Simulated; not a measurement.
Entries from a set of simulations; values are calculated unless marked as measured.

```json
{"subject": "TiO2 (Rutile, P4_2/mnm): from the cell to its phonons", "lattice_ang": [[4.5481, -0.0, 0.0], [-0.0, 4.5481, 0.0], [0.0, 0.0, 2.9172]], "atoms": [["Ti", 0.0, 1.0, 0.0], ["Ti", 0.5, 0.5, 0.5], ["O", 0.304, 0.304, 0.0], ["O", 0.196, 0.804, 0.5], ["O", 0.696, 0.696, 0.0], ["O", 0.804, 0.196, 0.5]], "method": "DFT LDA, scalar-relativistic, plane waves, PAW", "program": "unnamed code", "settings_of_one_run": "cutoff 420 eV, 6×6×8 k-mesh, fixed occupations", "cost": "3 runs, 16 min in all on 4 threads of Arm Neoverse N1, shared host (the runs of this entry)", "notes": "These are harmonic frequencies at zero temperature: anharmonic shifts, linewidths and thermal expansion are left out.", "results": {"space_group_after_relaxation_within_0p01_a": "P4_2/mnm", "volume_per_atom": "10.1 Å³", "gap_on_the_k_mesh": "1.86 eV", "highest_optical_mode_at_the_zone_centre_no_lo_to_term": "817 cm⁻¹", "top_of_the_zone_centre_spectrum_with_the_field": "817 cm⁻¹", "lowest_optical_zone_centre_mode": "94.4 cm⁻¹", "mean_high_frequency_dielectric_constant": "7.93", "mean_static_dielectric_constant": "261", "largest_born_charge_third_of_the_trace": "6.76 e", "imaginary_modes_at_gamma_the_only_wavevector_solved": "none"}}
```

[Logs are printed without paths, hosts, clocks, repeated set-up lines and the standing remarks that a program may print on its own settings, such as how far it seeks lower states.]

[Hosts, paths, dates, database ids (printed as entryN), source tags and the programs' standing remarks are cut or masked in the printed files.]
